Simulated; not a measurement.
**Bands by layer and vacuum level of bilayer C3N4**

How far below the vacuum do the levels of bilayer C3N4 lie, and where along the normal do they sit?

Program: an electronic-structure code. Level of theory: DFT, r2SCAN, plane-wave PAW, default files, scalar-relativistic. Results are calculated unless marked as measured.

Report form: the programs' logs are mostly left out.

## Step 1: The starting structure

It takes space group R3m (No. 160, trigonal). Conventional cell: a = 4.784 Å, b = 4.784 Å, c = 10.707 Å, α = 90.00°, β = 90.00°, γ = 120.00°. Nearest to N lie 2 C at 1.33 Å. N has 3 C at 1.46 Å nearest. Nearest to C lie 3 N at 1.33 to 1.46 Å. Farther neighbours and most contacts between anions are not listed.

Coordinates:

```cif
data_structure
_symmetry_space_group_name_H-M 'R3m:H'
_symmetry_Int_Tables_number 160
_cell_length_a 4.7844
_cell_length_b 4.7844
_cell_length_c 10.7067
_cell_angle_alpha 90.000
_cell_angle_beta 90.000
_cell_angle_gamma 120.000
_cell_volume 212.25
loop_
_atom_site_label
_atom_site_type_symbol
_atom_site_symmetry_multiplicity
_atom_site_Wyckoff_symbol
_atom_site_fract_x
_atom_site_fract_y
_atom_site_fract_z
_atom_site_occupancy
N1 N 9 b 0.17014 0.82986 0.99998 1
N2 N 3 a 0.33333 0.66667 0.33227 1
C1 C 9 b 0.01951 0.50975 0.99982 1
```

## Step 2: The crystal that the slab is cut from

The crystal itself, as given and without relaxation, is the reference for what the surface changes.

input.yaml

```yaml
crystal:
  lattice:
    - [2.3922169139, 1.3811470792, 3.5688932122]
    - [-2.3922169139, 1.3811470792, 3.5688932122]
    - [0.0, -2.7622941584, 3.5688932122]
  atoms:
    - { symbol: "N", position: [0.170115, 0.659702, 0.170115] }
    - { symbol: "N", position: [0.665605, 0.665605, 0.665605] }
    - { symbol: "N", position: [0.170115, 0.170115, 0.659702] }
    - { symbol: "N", position: [0.659702, 0.170115, 0.170115] }
    - { symbol: C, position: [0.019328, 0.490067, 0.490067] }
    - { symbol: C, position: [0.490067, 0.019328, 0.490067] }
    - { symbol: C, position: [0.490067, 0.490067, 0.019328] }
kpoints:
  mp_grid: { grid: [8, 8, 8] }
scf:
  occupations: { method: fermi_dirac, width: 0.02 }
  n_extra_bands: 12
hamiltonian:
  xc: r2scan
  pseudopotentials: { kind: paw }
output:
  forces: true
  stress: true
  dos:
    projected: true
    de: 0.05
    e_range: [-30, 12]
    nscf_kmesh: { grid: [10, 10, 10] }
```

Run with:

```bash
$ dft run input.yaml --threads 4 --pin off --max-ram 12288MiB --backend cpu --events-out ev --progress --plain --runs-dir out
```

It took 29 s on 4 threads of Arm Neoverse N1, shared host; peak memory 0.55 GiB.

Numbers from this step:

| Property | Result |
| --- | --- |
| free energy | -2291.7373 eV |
| Fermi energy | 5.666 eV |
| symmetry operations | 6 |
| pressure | -4.788 GPa |
| gap on the k-mesh | 1.820 eV |
| zero of energy | valence-band maximum |
| share of occupied states in no projected shell | 0.0076 of the occupied states in the window |

The DOS has structure finer than the step of the table below, so its rows give means over 2 eV, whole bins alone (the curve runs from -25.1 to 12.4 eV). Peaks (eV: height): total -10.8: 5.15, -7.3: 5.17, 2.5: 6.64, 7.5: 6.13; N 2p -7.3: 2.84, -2.1: 3.55, -0.5: 3.30, 2.5: 2.73; C 2p -18.3: 1.87, -7.3: 2.22, 2.5: 3.71, 7.5: 2.27; N 2s -22.8: 1.42, -21.5: 1.37, -19.2: 1.59, -18.3: 2.37; C 2s -22.8: 1.19, -21.5: 0.809, -19.2: 0.743, -13.5: 0.680.

Table of DOS by E, zero at the valence-band maximum; means over each step; values in states/eV/cell:

```
E (eV)  total    N 2p    C 2p     N 2s     C 2s
   -24  0.464  0.0384  0.0226    0.212    0.184
   -22   1.10   0.130   0.163    0.468    0.328
   -20   1.33   0.150   0.337    0.572    0.255
   -18   1.10  0.0427   0.430    0.574   0.0470
   -16      0       0       0        0        0
   -14   1.36   0.645   0.311    0.101    0.284
   -12  0.639   0.313   0.188   0.0398   0.0912
   -10   1.54   0.795   0.596   0.0408   0.0913
    -8   2.37    1.27    1.01   0.0303   0.0293
    -6   1.42   0.866   0.396    0.143  0.00482
    -4   1.83    1.12   0.546    0.141  0.00365
    -2   1.70    1.51  0.0426    0.126  0.00318
     0   1.14   0.941  0.0260    0.147  0.00486
     2   1.19   0.503   0.649   2.5e-4   1.6e-4
     4  0.841   0.334   0.428  0.00389  0.00811
     6  0.789  0.0351   0.105    0.134    0.153
     8   3.05   0.675   0.878    0.377    0.360
    10   2.14   0.300   0.443    0.173    0.211
```

Simulated valence spectra by photon energy, shown to 13 eV, since a deeper line would dwarf them at some energies; the 100 % can be that line's tail at the edge; this run's widths, added to any smearing of the DOS itself: Gaussian 0.2 eV, Lorentzian 0.1 eV. Table of intensity by binding energy, zero at the valence-band maximum; values in % of the maximum within 13 eV:

```
binding energy (eV)  21.2 eV  60 eV  1486.7 eV  5414.7 eV
                 -1    0.647  0.834      0.885      0.864
                  0     19.0   24.8       26.2       25.5
                  1     28.8   38.3       48.7       49.1
                  2     74.4   90.6       46.2       34.9
                  3     27.7   38.0       60.3       62.9
                  4     73.4   77.5       45.3       38.0
                  5     32.1   39.9       55.1       56.7
                  6     49.0   55.0       51.3       49.3
                  7     44.3   45.6       21.4       16.2
                  8     56.9   56.9       21.2       13.6
                  9     27.6   29.0       19.4       16.6
                 10     32.9   34.2       20.1       16.2
                 11     9.86   12.3       15.5       15.3
                 12        -   27.4       34.7       34.0
```

The spectra weight each projected shell by its atomic cross section (Dirac–Hartree–Slater) and angular factor, for unpolarised light with the analyser at 90° from the beam. Broadening, on top of any smearing of the DOS itself: a Gaussian of 0.2 eV and a Lorentzian of 0.1 eV plus 0 times the binding energy (full widths), Fermi edge at 77 K. Curves are cut 10 eV under the photon energy, above any shell that the free atom's threshold puts out of reach, or at the lower edge of the window: 11.2 eV at 21.2 eV, 25.1 eV at 60 eV, 25.1 eV at 1486.7 eV and 25.1 eV at 5414.7 eV. Dipole terms alone, which is rough above 3 keV; no background, satellites or final-state effects.

Share of each shell in the spectrum's area (%), by photon energy:

```
shell  21.2 eV  60 eV  1486.7 eV  5414.7 eV
 N 2s      0.0   15.2       71.2       77.8
 N 2p     72.7   60.8        7.6        2.1
 C 2s      0.3    7.0       19.8       19.7
 C 2p     27.0   17.0        1.4        0.4
```

At this lattice the functional leaves a pressure of -4.8 GPa, which narrows the bands against the functional's own equilibrium.

## Step 3: Relaxing the atoms

System of this step: C3N4. The cell holds 14 atoms: 8 N and 6 C. Cell: a = 4.784 Å, b = 4.784 Å, c = 18.580 Å, α = 90.0°, β = 90.0°, γ = 120.0°. It derives from C3N4. How the cell was made: sheets cut from a layered crystal; 2 sheets. Regions: L1, 7 atoms (4 N and 3 C); L2, 7 atoms (4 N and 3 C). Vacuum lies along c.

The cut or typed positions aren't at rest, and spectra shift with geometry, so the relaxation comes first. A dispersion term is on, which sets the spacing of the sheets.

input.yaml

```yaml
crystal:
  lattice:
    - [4.784433828, 0.0, 0.0]
    - [-2.392216914, 4.143441238, 0.0]
    - [0.0, 0.0, 18.5800174523]
  atoms:
    - { symbol: "N", position: [0.503471, 0.496529, 0.59634053] }
    - { symbol: "N", position: [0.503471, 0.006942, 0.59634053] }
    - { symbol: "N", position: [0.993058, 0.496529, 0.59634053] }
    - { symbol: C, position: [0.352840667, 0.176420333, 0.596250251] }
    - { symbol: C, position: [0.823579667, 0.176420333, 0.596250251] }
    - { symbol: C, position: [0.823579667, 0.647159333, 0.596250251] }
    - { symbol: "N", position: [0.0, 0.0, 0.595741809] }
    - { symbol: "N", position: [0.836804333, 0.163195667, 0.404258191] }
    - { symbol: "N", position: [0.836804333, 0.673608667, 0.404258191] }
    - { symbol: "N", position: [0.326391333, 0.163195667, 0.404258191] }
    - { symbol: C, position: [0.686174, 0.843087, 0.404167912] }
    - { symbol: C, position: [0.156913, 0.843087, 0.404167912] }
    - { symbol: C, position: [0.156913, 0.313826, 0.404167912] }
    - { symbol: "N", position: [0.333333333, 0.666666667, 0.40365947] }
kpoints:
  mp_grid: { grid: [6, 6, 1] }
scf:
  occupations: { method: fermi_dirac, width: 0.02 }
  n_extra_bands: 12
hamiltonian:
  xc: r2scan
  pseudopotentials: { kind: paw }
  dispersion: d3bj
output:
  forces: true
  write_potential: true
  volumetric_format: []
relax:
  f_tol: 0.03
  max_steps: 45
  cell: { fix: [c, alpha, beta] }
```

Wall time 75 s (4 threads); peak memory 1.3 GiB.

The steps of the relaxation:

```
step  energy less that of the first step (eV)  largest force component (eV/Å)  pressure (GPa)  volume (Å³)
   1                                   0.0000                          0.4042           -1.89       368.33
   2                                  -0.1014                          0.1911           -0.53       364.82
   3                                  -0.1053                          0.0740            0.03       363.51
   4                                  -0.1055                          0.0435            0.04       363.50
   5                                  -0.1057                          0.0346           -0.01       363.64
   6                                  -0.1057                          0.0005            0.00       363.65
  7*                                  -0.1049                          0.0005            0.00       363.65
```

Relaxation steps marked * repeat the geometry before them on a plane-wave basis chosen anew for their cell, so energy and pressure can jump there.

The run keeps the 6 symmetry operations that it works with, so distortions that break them were not tested.

```
cell as run  before  after  change
      a (Å)   4.784  4.754  -0.6 %
      b (Å)   4.784  4.754  -0.6 %
```

The atoms that moved most (Å, along periodic axes as changes of fractional coordinates times the final cell, across vacuum about the mean position):

```
atom      dx      dy      dz  length
 N14   0.000   0.000   0.201   0.201
  N2   0.000   0.000  -0.199   0.199
  N3   0.000   0.000  -0.199   0.199
  N1   0.000   0.000  -0.199   0.199
  C5  -0.002   0.001  -0.198   0.198
  C4   0.002   0.001  -0.198   0.198
  C6   0.000  -0.002  -0.198   0.198
 C11   0.000   0.000   0.198   0.198
```

This step gave:

```
free energy                                                         : -4584.0269 eV
Fermi energy                                                        : -0.08715 eV
pressure                                                            : 0.001091 GPa
gap on the k-mesh                                                   : 1.878 eV
ionisation potential, upper face                                    : 4.747 eV
upper vacuum level less the lowest empty level (Kohn–Sham affinity) : 2.869 eV
ionisation potential, lower face                                    : 4.747 eV
```

The relaxation ends with a largest force component of 5.3e-4 eV/Å.

## Step 4: Bands by layer

The main run: bands along the zone's path, each state's share in the top and middle regions, the DOS and the planar potential.

input.yaml

```yaml
crystal:
  lattice:
    - [4.753909802, 0.0, 0.0]
    - [-2.376954901, 4.1170066559, 0.0]
    - [0.0, 0.0, 18.5800174523]
  atoms:
    - { symbol: "N", position: [0.5035100378, 0.4964899622, 0.5856330864] }
    - { symbol: "N", position: [0.5035100378, 0.0070200757, 0.5856330864] }
    - { symbol: "N", position: [0.9929799243, 0.4964899622, 0.5856330864] }
    - { symbol: C, position: [0.3533935657, 0.1766967828, 0.5856005282] }
    - { symbol: C, position: [0.8233032172, 0.1766967828, 0.5856005282] }
    - { symbol: C, position: [0.8233032172, 0.6466064343, 0.5856005282] }
    - { symbol: "N", position: [0.0, 0.0, 0.585346293] }
    - { symbol: "N", position: [0.8368015922, 0.1631984078, 0.4148287537] }
    - { symbol: "N", position: [0.8368015922, 0.6736031844, 0.4148287537] }
    - { symbol: "N", position: [0.3263968156, 0.1631984078, 0.4148287537] }
    - { symbol: C, position: [0.6860981066, 0.8430490533, 0.4148099131] }
    - { symbol: C, position: [0.1569509467, 0.8430490533, 0.4148099131] }
    - { symbol: C, position: [0.1569509467, 0.3139018934, 0.4148099131] }
    - { symbol: "N", position: [0.3333333333, 0.6666666667, 0.4144887938] }
kpoints:
  mp_grid: { grid: [6, 6, 1] }
scf:
  occupations: { method: fermi_dirac, width: 0.02 }
  n_extra_bands: 12
hamiltonian:
  xc: r2scan
  pseudopotentials: { kind: paw }
output:
  forces: true
  write_potential: true
  volumetric_format: []
  dos:
    projected: true
    de: 0.05
    e_range: [-30, 12]
    method: { smearing: { sigma: 0.12, scheme: gaussian } }
  eigenstates:
    kpoints:
      - [0.33333333, 0.33333333, 0.0]
      - [0.3125, 0.3125, 0.0]
      - [0.29166667, 0.29166667, 0.0]
      - [0.27083333, 0.27083333, 0.0]
      - [0.25, 0.25, 0.0]
      - [0.22916667, 0.22916667, 0.0]
      # [... 30 more points ...]
      - [0.375, 0.25, 0.0]
      - [0.35416667, 0.29166667, 0.0]
    e_range: [-8.0, 6.0]
    unfold:
      supercell_matrix: [[1, 0, 0], [0, 1, 0], [0, 0, 1]]
      layers: { axis: 3, edges: [0.199203, 0.45789, 0.542232, 0.543462, 0.800918] }
```

The job ended after 63 s (4 threads; peak memory 1.5 GiB).

This step gave:

| Property | Result |
| --- | --- |
| free energy | -4583.4050 eV |
| Fermi energy | -0.08730 eV |
| share of occupied states in no projected shell | 0.0078 of the occupied states in the window |

A(k,E), total over k along the path and E. Zero: valence-band maximum.

Ten even steps from '0' (0.10 eV⁻¹) to '9' (4.79 eV⁻¹), each cell a mean:
```
000233332211111123334310000000
444112343333333334431000012444
001431012344444332100234443100
000024200001110000024321100000
000001331000000002431111100000
222322235421111355444444444322
333233345788788864321000011233
000000000123432100000000000000
000000000000000000000000000000
000000000112221100000000000000
000001245799999865443222100000
123454335411001254122333444321
654211441000000003410000001356
445578521100000011364322344544
001542334443334444447643321000
134100001123432111111355544421
951112234467886533333334443369
688543323554334553223345578975
223531134200000133211454332222
000146520000000002356300000000
001345530000000001464332211000
443210034433333454101223344444
```
Columns: k along the path (Å⁻¹) from 0 to 2.08; rows upwards: E (eV) from -6.76 to 5.90.

A(k,E), top over k along the path and E. Zero: valence-band maximum.

Ten even steps from '_' (0.05 eV⁻¹) to '@' (2.32 eV⁻¹), each cell a mean:
```
______..::::..______________________..::--::..______________
======..__..::--::::............::::::::__________..::======
____..==--..__....::----------::::..______::--======::..____
________::==::________________________::==--......__________
__________..----..________________::----..........__________
::::::----::::--====::..__....--==++==--====----======--::::
::::::::::::----==**############++--::....__________....::::
__________________....::--::::..____________________________
____________________________________________________________
__________________....::::::....____________________________
__________..--==++##@@@@@@@@@@%%**++====--::::::..__________
..::--==++==----++==....____..::++==....::------======--::..
**++==::....====..________________--==..____________..--++**
======++##%%==::....____________....--**==::::::--==========
____..++==::::--======--------======----##**----::::..______
..--==..__________..::--==--::......____..--++++++++====--..
@@++......::::----==++######**==------::::----======----**@@
++##%%++==--::::--====--::::======::::::::::--==++**%%%%##++
....::++--....----::__________..::--::....==++==--::::......
______..==**==::__________________..--==**--________________
____..----==++--__________________..==++----::::::......____
----::::..____::==++----====--==++==..____..::::------------
```
Columns: k along the path (Å⁻¹) from 0 to 2.08; rows upwards: E (eV) from -6.76 to 5.90.

A(k,E), middle over k along the path and E. Zero: valence-band maximum.

Ten even steps from '0' (0.007 eV⁻¹) to '9' (0.480 eV⁻¹), each cell a mean:
```
000121111100000111112210000000
443101211111111111221000012444
001431011222222221000234443100
000024200000000000024421100000
000001431000000002441111100000
233333245421111356544444444332
333333456899899974321000011233
000000000124543210000000000000
000000000000000000000000000000
000000000000000000000000000000
000000001111111111000000000000
000111001000000010000000011000
221100110000000000100000000122
344454321000000011232222334443
000122334443334444444433321000
011000001123442111000121111100
310012234468987533322223321123
556554334565346654333444455655
212211144300000244211121111122
000024531000000002433100000000
001344310000000000244332221100
444310011100000111001233445554
```
Columns: k along the path (Å⁻¹) from 0 to 2.08; rows upwards: E (eV) from -6.76 to 5.90.

Peaks of A(k,E) at the labelled points: for each region the eleven nearest the zero at most, each over 6 % of that point's highest, and the highest may be left out; weight and spread sum the levels within three half widths or 0.3 eV, so near peaks share levels. Peaks of the spectral function, the first 40 of 81 rows:

```
point  weight on  E (eV)  A (1/eV)  weight near the peak  rms spread of levels (eV)
    K      total   -6.46     2.542                     2                      0.166
    K      total    -4.4     4.516                     2                      0.022
    K      total   -3.64     8.394                     4                      0.029
    K      total   -1.68     4.589                     2                      0.014
    K      total   -1.16     4.577                     2                       0.01
    K      total    2.44     4.029                     2                      0.038
    K      total    5.18     4.258                     2                      0.008
    K        top   -6.46     1.426                 0.677                      0.058
    K        top   -4.38     2.027                 0.876                      0.008
    K        top   -3.62     4.117                 1.936                      0.022
    K        top   -1.66     2.099                 0.904                      0.003
    K        top   -1.14      2.24                 0.978                      0.001
    K        top    2.48      1.87                 0.874                      0.004
    K        top     5.2     1.939                 0.908                      0.001
    K     middle   -6.48     0.244                 0.225                      0.163
    K     middle    -4.4     0.481                 0.225                      0.022
    K     middle   -3.64     0.252                 0.112                       0.03
    K     middle   -1.68     0.406                 0.188                      0.014
    K     middle   -1.16     0.125                 0.044                       0.01
    K     middle    2.44      0.46                 0.229                      0.038
    K     middle    5.18     0.365                 0.171                      0.008
    Γ      total   -3.86     4.964                     4                      0.185
    Γ      total   -3.52      5.06                     4                      0.185
    Γ      total   -2.86     2.959                     2                      0.142
    Γ      total   -2.62     2.832                     2                      0.142
    Γ      total   -0.02     8.501                     4                      0.013
    Γ      total    1.88      5.12                     4                      0.159
    Γ      total    2.18     5.121                     4                      0.159
    Γ      total     4.3      2.55                     2                      0.187
    Γ      total    4.66      2.63                     2                      0.187
    Γ      total    5.24     2.425                     1                          0
    Γ        top   -3.86      1.93                 1.764                      0.182
    Γ        top   -3.52     2.498                 1.764                      0.182
    Γ        top   -2.88     1.363                 0.891                      0.141
    Γ        top   -2.62     1.232                 0.891                      0.141
    Γ        top       0     4.156                 1.956                      0.011
    Γ        top     1.9     2.007                 1.751                      0.157
    Γ        top    2.18     2.476                 1.751                      0.157
    Γ        top     4.3     0.839                 0.729                      0.186
    Γ        top    4.66     1.006                 0.729                      0.186
```

(Part 1 of 3 ends here.)

[Logs are printed without paths, hosts, clocks, repeated set-up lines and the standing remarks that a program may print on its own settings, such as how far it seeks lower states.]

[Hosts, paths, dates, database ids (printed as entryN), source tags and the programs' standing remarks are cut or masked in the printed files.]

[Maps of the electrostatic potential energy from the program leave out the sawtooth potential of an applied field or a dipole correction, so their vacuum need not be flat; work functions include it.]
